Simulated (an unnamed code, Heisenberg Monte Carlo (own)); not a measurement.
## From J_ij to an ordering temperature, by hand: Fe

Task: from a short table of exchange couplings for Fe, derive the molecular field and what follows from it.

Method: PBEsol; plane-wave spin-polarised DFT, collinear, default PAW files, exchange couplings from one run's states, in the unnamed code.

The database entry behind the starting cell differs from later determinations by our own check (an axis about 0.7 % long against later determinations), so it need not match the best structure at ambient conditions.

In doubt: warnings of the run leave room for a lower electronic state (unnamed code), so energies may not be the lowest and differences between runs may mislead; couplings from runs with rigid moments are approximate, which bears on exchange couplings and what follows from them.

### Step 1. Starting point

The structure is cubic, space group Im-3m (No. 229). The conventional cell has a = 2.886 Å, b = 2.886 Å, c = 2.886 Å, α = 90.00°, β = 90.00°, γ = 90.00°. Nearest to Fe lie 8 Fe at 2.50 Å.

### Step 2. What the run gave

input.yaml reads:

```yaml
crystal:
  lattice:
    - [-1.443, 1.443, 1.443]
    - [1.443, -1.443, 1.443]
    - [1.443, 1.443, -1.443]
  atoms:
    - { symbol: Fe, position: [0.0, 0.0, 0.0], spin: 2.3 }
magnetization:
  spin_polarized: true
kpoints:
  mp_grid: { grid: [22, 22, 22] }
  band_path:
    path:
      - [0.0, 0.0, 0.0]
      - [0.5, -0.5, 0.5]
      - [0.0, 0.0, 0.5]
      - [0.0, 0.0, 0.0]
      - [0.25, 0.25, 0.25]
      - [0.5, -0.5, 0.5]
      - [0.25, 0.25, 0.25]
    npoints: 11
hamiltonian:
  xc: pbesol
scf:
  occupations: { method: fermi_dirac, width: 0.15 }
  lower_state_search: "off"
output:
  write_bands: true
  eigenstates:
    nscf_kmesh: { grid: [22, 22, 22] }
    top_band: c16
    exchange_couplings: { magnetic: [{ species: Fe }] }
checkpoint:
  read: ground.run
```

The run is started by

```bash
$ dft run input.yaml --threads 4 --pin off --max-ram 8192MiB --backend cpu --events-out ev --progress --plain --runs-dir out
```

Numbers of over 12 decimals in the logs are rounded to 6 here.

Log:

```text
[...]
k-point 0 ↑: bands = [... 4 lower, 8.8466, 14.9034, 14.9034, 14.9034, 16.0774, 16.0774, 40.9037, 40.9037, ... 2 higher]
  k-point 1 ↑: bands = [... 4 lower, 8.9292, 14.8815, 14.9021, 14.9464, 16.0550, 16.0791, 40.3682, 40.7990, ... 2 higher]
  k-point 2 ↑: bands = [... 4 lower, 9.1738, 14.8180, 14.8937, 15.0733, 15.9976, 16.0844, 39.0235, 40.4220, ... 2 higher]
  k-point 327 ↓: bands = [... 4 lower, 14.3988, 14.3988, 19.4825, 19.4825, 19.4825, 26.8261, 26.8261, 26.8261, ... 2 higher]
[key lines of the parts left out:]
SCF converged after 2 iterations
Magnetization: 2.2762 μB (9.1381 up, 6.8619 down)
Free energy (F): -4448.810532 eV
Fermi energy:    17.157675 eV
```

Elapsed: 5.2 min, on 4 threads of Arm Neoverse V1, shared host; peak memory 1.2 GiB.

This run about the ferromagnetic state, at constrained moments, gave the couplings below. The convention is E = −Σ J_ij e_i·e_j over ordered pairs of unit vectors, so every pair counts twice and J > 0 favours parallel moments. The Fe atoms that carry the moments see the same couplings, so one of them stands for all; s is +1 for neighbours whose moment is parallel in this state and −1 for opposed ones.

```
distance (Å)  neighbours z   s   J (meV)
        2.50             8  +1      10.1
        2.89             6  +1      11.1
        4.08            12  +1  -0.00139
        4.79            24  +1      -1.9
        5.00             8  +1     0.533
        5.77             6  +1  -0.00367
        6.29            24  +1   -0.0414
        6.45            24  +1    0.0999
        7.07            24  +1    -0.069
        7.50             8  +1      1.26
        7.50            24  +1     0.187
        8.16            12  +1   -0.0128
        8.54            48  +1   -0.0661
```

Shells beyond 8.54 Å are left out: from this cut on the running sum stays, over the next shells, within 2.5 % of the sum out to 10.3 Å, so closeness to the program's value is partly built in; the exercise shows the formula.

### Step 3. The molecular field

Replace the neighbours of one spin by their thermal mean, ⟨e_j⟩ = s_j m ẑ. Since each pair enters the energy twice, the spin feels E = −h e_z with h = 2 J₀ m and J₀ = Σ z s J. A classical unit vector in this field has m = L(h/k_BT), and the Langevin function starts as L(x) ≈ x/3. A solution with m ≠ 0 first appears where 2 J₀/(3 k_BT) = 1.

| distance (Å) | z × s × J | term (meV) | running J₀ (meV) | 2 J₀/3k_B (K) |
| --- | --- | --- | --- | --- |
| 2.50 | 8 × (+1) × (10.1) | 80.8 | 80.8 | 625 |
| 2.89 | 6 × (+1) × (11.1) | 66.6 | 147 | 1140 |
| 4.08 | 12 × (+1) × (-0.00139) | -0.0167 | 147 | 1140 |
| 4.79 | 24 × (+1) × (-1.9) | -45.6 | 102 | 787 |
| 5.00 | 8 × (+1) × (0.533) | 4.26 | 106 | 820 |
| 5.77 | 6 × (+1) × (-0.00367) | -0.0220 | 106 | 820 |
| 6.29 | 24 × (+1) × (-0.0414) | -0.994 | 105 | 813 |
| 6.45 | 24 × (+1) × (0.0999) | 2.40 | 107 | 831 |
| 7.07 | 24 × (+1) × (-0.069) | -1.66 | 106 | 818 |
| 7.50 | 8 × (+1) × (1.26) | 10.1 | 116 | 896 |
| 7.50 | 24 × (+1) × (0.187) | 4.49 | 120 | 931 |
| 8.16 | 12 × (+1) × (-0.0128) | -0.154 | 120 | 930 |
| 8.54 | 48 × (+1) × (-0.0661) | -3.17 | 117 | 905 |

With k_B = 0.08617 meV/K: T = 2 × 117.0 / (3 × 0.08617) = 905 K. The program, summing all shells, gives 903 K.

### Step 4. Spin waves

A small precession e_i ∝ exp(iq·R_i) about the ferromagnet obeys ħω(q) = (2g/μ)[J(0) − J(q)], without damping, with g = 2, μ = 2.289 the moment in Bohr magnetons that a rotation carries, and J(q) = Σ J cos(q·R). At the point P, q = (0.250, 0.250, 0.250) in fractions of the reciprocal vectors:

| distance (Å) | z | Σ cos(q·R) | (z − Σ cos) × J (meV) |
| --- | --- | --- | --- |
| 2.50 | 8 | 0.00 | 80.8 |
| 2.89 | 6 | -6.00 | 133 |
| 4.08 | 12 | 12.00 | 0 |
| 4.79 | 24 | 0.00 | -45.6 |
| 5.00 | 8 | -8.00 | 8.53 |
| 5.77 | 6 | 6.00 | 0 |
| 6.29 | 24 | 0.00 | -0.994 |
| 6.45 | 24 | -24.00 | 4.80 |
| 7.07 | 24 | 24.00 | 0 |
| 7.50 | 8 | 0.00 | 10.1 |
| 7.50 | 24 | 0.00 | 4.49 |
| 8.16 | 12 | 12.00 | 0 |
| 8.54 | 48 | 0.00 | -3.17 |

The sum is 192 meV, so ħω = 4 × 192.1 / 2.289 = 336 meV. The program's branch has 342 meV there.

### Step 5. Spin-wave stiffness

For small q, 1 − cos(q·R) ≈ (q·R)²/2, and the mean over directions gives q²R²/6. So ħω = D q² with D = (4/μ) Σ z J R²/6 = 197 meV Å² from the listed shells; the program's fit gives 167 meV Å². The weight R² lets far shells count more here than in J₀, so the short table is less accurate for D.

### Step 6. Energies of other orders

The energy of a collinear order is −Σ z s J a spin, with the signs s of that order. Summed by program over every pair out to 10.3 Å, against the free energies of self-consistent runs at a smearing of 0.15 eV (meV a magnetic atom, above «ferro +»; q in fractions of the reciprocal vectors of the smallest cell):

| typed order | from the couplings | self-consistent | largest moment (μB) |
| --- | --- | --- | --- |
| antiferro q=(0,0,1/2) +− | 140 | 196 | 2.08 |

### Step 7. Outcome

```json
{"J₀ from the table": "117 meV", "mean-field temperature by hand": "905 K", "mean-field temperature of the program": "903 K", "magnon at P, by hand and by the program": "336 and 342 meV", "spin-wave stiffness, by hand and by the program": "197 and 167 meV Å²"}
```

What this shows: The table gives J₀ = 117 meV and a mean-field temperature of 905 K, 0.23 % from the program's value. Summed by distance, the neighbours at 2.50 Å support the order most, with 80.8 meV. The negative terms, 7 of 13, work against the order and lower J₀ by 51.6 meV together. The couplings miss the energies of the other orders by up to 29 %; leaving out the last 1 Å of pairs moves the sums by up to 6.26 meV. Fluctuations lower the estimate: 595 K by Tyablikov, 618 K by Monte Carlo (own code), smoothed heat-capacity peak and 681 K by its susceptibility peak, against 903 K in mean field.

What this leaves open: In sibling runs with other settings (the kind of rotation and the functional; 2 of 4 at rigid moments) the mean-field temperature, where this order stays the lowest by its couplings, runs from 905 to 2790 K. This exercise is set only for crystals whose listed pairs give the program's mean-field value within 4 %, so that agreement is no test of the method. Temperatures are for classical spins of fixed length. Moments collapsed or turned in other starts, so a Heisenberg model is a rough guide here. The cell is a database entry; whether it is the phase that this substance takes at low temperature was not checked, so the results belong to this structure alone. The program's own search for lower states was off in the run that this rests on.

[Logs and program files are shortened in this print: banners, set-up blocks, solver, clock and traceback lines can be left out without a mark of their own.]

[Logs are printed without paths, hosts, clocks, repeated set-up lines and the standing remarks that a program may print on its own settings, such as how far it seeks lower states.]

[Hosts, paths, dates, database ids (printed as entryN), source tags and the programs' standing remarks are cut or masked in the printed files.]

[Where a cell is said to come from a database of computed structures, the database is the Materials Project.]
